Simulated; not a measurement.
# ZnAs2 (P2_1/c): band gap by G0W0 on HSE06

How far does one-shot GW move the HSE06 gap of ZnAs2 (P2_1/c)?

Method: HSE06, then G0W0 on it, plane waves, PAW.

**The experiments to reproduce.**

- Gap 1.052 eV: direct gap from exciton series; exciton optical spectroscopy; bulk crystal (pure crystal, value quoted from earlier work) (quoted in “Excitons and Excitonic Molecules in Mixed Zn(P1-xAsx)2 Crystals”, 2001, arxiv:cond-mat/0103388).

- Gap 1.0384 eV: lowest-energy free exciton peak of the direct-gap bulk crystal (optical gap); optical exciton spectroscopy; bulk crystal (quoted in “Optical Properties and Structure of Most Stable Subnanometer (ZnAs2)n Clusters”, 2005, arxiv:cond-mat/0506679).

This is a report of a sequence of runs, with most program output left out.

In doubt: masses and optical values from hybrid runs of this build are listed as unsure (step 3), which bears on the screening that GW takes from such a start.

**1. The structure**

Symmetry: P2_1/c, No. 14, monoclinic system. Conventional cell: a = 9.287 Å, b = 7.691 Å, c = 8.010 Å, α = 90.00°, β = 102.28°, γ = 90.00°. Zn has 4 As at 2.46 to 2.53 Å nearest. Nearest to Zn lie 4 As at 2.42 to 2.50 Å. As has 2 As at 2.41 to 2.42 Å and 2 Zn at 2.45 to 2.50 Å nearest. As has 2 As at 2.42 to 2.45 Å and 2 Zn at 2.46 to 2.51 Å nearest. Nearest to As lie 2 As at 2.41 Å and 2 Zn at 2.42 to 2.43 Å. Nearest to As lie 2 As at 2.41 to 2.45 Å and 2 Zn at 2.50 to 2.53 Å. Farther neighbours are not listed.

The cell and positions come from the Crystallography Open Database and are kept as given unless a step says otherwise. The default PAW set here is soft_2. Its files were made with PBE.

**2. The starting point: HSE06**

HSE06 mixes in a quarter of exact exchange at short range. Exchange couples all pairs of k points, which makes a full band path dear, so levels are read on the mesh and at chosen points.

This step: DFT, HSE06, plane waves, PAW.

input.yaml reads:

```yaml
crystal:
  lattice:
    - [9.287, 0.0, 0.0]
    - [0.0, 7.691, 0.0]
    - [-1.7036414537, 0.0, 7.8267302111]
  atoms:
    - { symbol: Zn, position: [0.3925, 0.0963, 0.2207] }
    - { symbol: Zn, position: [0.6075, 0.5963, 0.2793] }
    - { symbol: Zn, position: [0.6075, 0.9037, 0.7793] }
    - { symbol: Zn, position: [0.3925, 0.4037, 0.7207] }
    - { symbol: Zn, position: [0.0809, 0.7479, 0.3957] }
    - { symbol: Zn, position: [0.9191, 0.2479, 0.1043] }
    - { symbol: Zn, position: [0.9191, 0.2521, 0.6043] }
    - { symbol: Zn, position: [0.0809, 0.7521, 0.8957] }
    - { symbol: As, position: [0.2414, 0.4918, 0.4368] }
    - { symbol: As, position: [0.7586, 0.9918, 0.0632] }
    - { symbol: As, position: [0.7586, 0.5082, 0.5632] }
    - { symbol: As, position: [0.2414, 0.0082, 0.9368] }
    - { symbol: As, position: [0.3803, 0.4224, 0.2226] }
    - { symbol: As, position: [0.6197, 0.9224, 0.2774] }
    - { symbol: As, position: [0.6197, 0.5776, 0.7774] }
    - { symbol: As, position: [0.3803, 0.0776, 0.7226] }
    - { symbol: As, position: [0.0691, 0.2532, 0.3919] }
    - { symbol: As, position: [0.9309, 0.7532, 0.1081] }
    - { symbol: As, position: [0.9309, 0.7468, 0.6081] }
    - { symbol: As, position: [0.0691, 0.2468, 0.8919] }
    - { symbol: As, position: [0.2401, 0.013, 0.4345] }
    - { symbol: As, position: [0.7599, 0.513, 0.0655] }
    - { symbol: As, position: [0.7599, 0.987, 0.5655] }
    - { symbol: As, position: [0.2401, 0.487, 0.9345] }
kpoints:
  mp_grid: { grid: [2, 2, 2] }
  band_path:
    path:
      - [0.0, 0.0, 0.0]
      - [0.0, 0.5, 0.0]
      - [0.0, 0.5, 0.5]
      - [0.0, 0.0, 0.5]
      - [-0.5, 0.0, 0.5]
      - [-0.5, 0.5, 0.5]
      - [-0.5, 0.5, 0.0]
      - [-0.5, 0.0, 0.0]
    npoints: 1
hamiltonian:
  xc: hse06
scf:
  occupations: { method: fixed }
  n_extra_bands: 12
output:
  eigenvalues: true
```

Started as:

```sh
$ dft run input.yaml --threads 32 --pin off --max-ram 129024MiB --backend cuda --events-out ev --progress --plain --runs-dir out --devices 1 --max-vram 157GiB  # rebuilt from the run's record
```

Run time: 20 s. Hardware: 1 × NVIDIA GB200 with 32 threads of Arm Neoverse V2, shared host; peak memory 3.2 GiB.

Numbers from this step:

```
gap                     : 0.9297 eV
valence top at          : Γ
conduction bottom at    : Γ
least direct gap        : 0.9297 eV
exact-exchange fraction : 0.25
```

The gap is direct, at Γ.

**3. One-shot GW**

Now the one-shot GW correction: screening in the RPA, then the self-energy of the levels asked for. This step takes hard PAW files.

This step: G0W0 on HSE06, plane waves, PAW.

Changes to input.yaml since step 2:

```diff
@@ -32,19 +32,12 @@
   mp_grid: { grid: [2, 2, 2] }
-  band_path:
-    path:
-      - [0.0, 0.0, 0.0]
-      - [0.0, 0.5, 0.0]
-      - [0.0, 0.5, 0.5]
-      - [0.0, 0.0, 0.5]
-      - [-0.5, 0.0, 0.5]
-      - [-0.5, 0.5, 0.5]
-      - [-0.5, 0.5, 0.0]
-      - [-0.5, 0.0, 0.0]
-    npoints: 1
 hamiltonian:
   xc: hse06
+  pseudopotentials: { kind: paw, source: dft }
 scf:
   occupations: { method: fixed }
-  n_extra_bands: 12
-output:
-  eigenvalues: true
+gw:
+  n_empty_bands: 1464
+  ecut_chi: 110.0
+  qp_bands: [v4, c4]
+  qp_kpoints: band_edges
+  screening: { model: contour_deformation }
```

It took 6.4 min on 1 × NVIDIA GB200 with 32 threads; peak memory 13 GiB; 26 min of CPU time.

Numbers from this step:

- bands summed: 1664
- RPA ε∞ on this mesh (eigenvalues): 9.990, 10.06, 15.29
- plane waves in the screening matrix: 1481
- q-points in the mesh: 8
- G0W0 gap on the mesh: 1.095 eV
- k of the valence top: 0, 0, 0
- k of the conduction bottom: 0, 0, 0
- starting gap on the mesh: 0.9319 eV
- Z at the valence top: 0.7789
- Z at the conduction bottom: 0.7891
- least direct G0W0 gap on the computed points: 1.095 eV

The gap on the mesh goes from 0.93 eV to 1.10 eV, a correction of +0.16 eV. Between the two edge states, bare exchange in place of the xc potential would open the gap by 4.86 eV, and correlation takes back 4.70 eV.

Limits: finite bands, cutoff and mesh; no spin-orbit coupling; coarse k mesh. v1 is the top filled band, c1 the lowest empty one. Levels before and after the correction, in eV, zero at the valence-band top of each column:

|  | conduction bottom | valence top |
| --- | --- | --- |
| HSE06 | 0.93 | 0.00 |
| G0W0 | 1.10 | 0.00 |

|  | level | occupation | energy (eV) |
| --- | --- | --- | --- |
| HSE06 | Γ v4 | 2 | -1.236 |
| HSE06 | Γ v3 | 2 | -0.540 |
| HSE06 | Γ v2 | 2 | -0.472 |
| HSE06 | Γ v1 | 2 | 0.000 |
| HSE06 | Γ c1 | 0 | 0.932 |
| HSE06 | Γ c2 | 0 | 1.466 |
| HSE06 | Γ c3 | 0 | 1.724 |
| HSE06 | Γ c4 | 0 | 2.124 |
| G0W0 | Γ v4 | 2 | -1.233 |
| G0W0 | Γ v3 | 2 | -0.537 |
| G0W0 | Γ v2 | 2 | -0.446 |
| G0W0 | Γ v1 | 2 | 0.000 |
| G0W0 | Γ c1 | 0 | 1.095 |
| G0W0 | Γ c2 | 0 | 1.573 |
| G0W0 | Γ c3 | 0 | 1.893 |
| G0W0 | Γ c4 | 0 | 2.343 |

Mean over the mesh in bins of 0.25 1/Å. Table of static inverse dielectric function, diagonal by length of q+G:

| length of q+G (Å⁻¹) | static inverse dielectric function, diagonal |
| --- | --- |
| 0.35 | 0.165 |
| 0.53 | 0.218 |
| 0.78 | 0.290 |
| 0.99 | 0.361 |
| 1.25 | 0.445 |
| 1.50 | 0.522 |
| 1.75 | 0.589 |
| 2.01 | 0.654 |
| 2.25 | 0.706 |
| 2.50 | 0.750 |
| 2.75 | 0.787 |
| 2.99 | 0.820 |
| 3.25 | 0.849 |
| 3.50 | 0.875 |
| 3.76 | 0.899 |
| 4.01 | 0.918 |
| 4.26 | 0.934 |
| 4.51 | 0.948 |
| 4.75 | 0.958 |
| 5.00 | 0.967 |
| 5.25 | 0.974 |

The parts of the quasiparticle energy at the two band edges (eV; QP = start + Σx + Σc − Vxc):

| run | edge | start | Σx | Σc | Vxc | Z | QP |
| --- | --- | --- | --- | --- | --- | --- | --- |
| G0W0 | valence top | 8.12 | -17.01 | 1.26 | -15.56 | 0.78 | 7.93 |
| G0W0 | conduction bottom | 9.05 | -9.18 | -3.44 | -12.59 | 0.79 | 9.03 |

For a hybrid start, Vxc holds its share of exact exchange.

**4. Outcome**

| Item | Value |
| --- | --- |
| HSE06 gap | 0.93 eV, direct |
| G0W0 gap on the mesh | 1.10 eV, from k = Γ to k = Γ |
| GW settings | 2×2×2 mesh, 1464 empty bands, screening to 110 eV, hard PAW files |
| known limits | not at the basis limit; no spin-orbit coupling; coarse k mesh |

In words: G0W0 changes the gap by +0.16 eV, from 0.93 eV to 1.10 eV on the mesh: the valence edge shifts by −0.19 eV and the conduction edge by −0.02 eV on the run's own scale. Z is 0.78 and 0.79 at the edges, as usual for well-defined quasiparticles. The GW step took 6.4 min, about 20 times the 20 s of the HSE06 step. Bands and cutoff are finite, so the gap is not at the basis limit. The miss can reach some tenths of an eV and take either sign; the mesh is an error of its own. Against experiment, by G0W0@HSE06: the direct gap of 1.10 eV lies +0.04 eV from the measured 1.052 eV (electronic, quoted 2001); the direct gap of 1.10 eV lies +0.06 eV from the measured 1.0384 eV (exciton, quoted 2005). An exciton line or allowed optical edge lies below the quasiparticle gap by the binding energy; a forbidden edge can push the onset above it. The calculation has static nuclei and no excitons; a measured gap holds zero-point and thermal motion, which mostly lowers it. The 2×2×2 mesh is coarse for this cell (its supercell is 15 Å along the shortest edge). The RPA ε∞ on it, from the HSE06 start, is 9.99, 10.06 and 15.29; such meshes misread the long-range screening, most where the gap is narrow. The many-body steps are scalar-relativistic: spin-orbit coupling is not in them.

[Paths, hosts, dates, memory and timing lines, banners, echoed tables and standing remarks are left out of the program output.]

[Logs are printed without paths, hosts, clocks, repeated set-up lines and the standing remarks that a program may print on its own settings, such as how far it seeks lower states.]

[Runs of the session that timed out or met a known fault of the program may be left out.]

[Cells called generated may have been cut or substituted from an entry of the Crystallography Open Database or the Materials Project.]

[Hosts, paths, dates, database ids (printed as entryN), source tags and the programs' standing remarks are cut or masked in the printed files.]
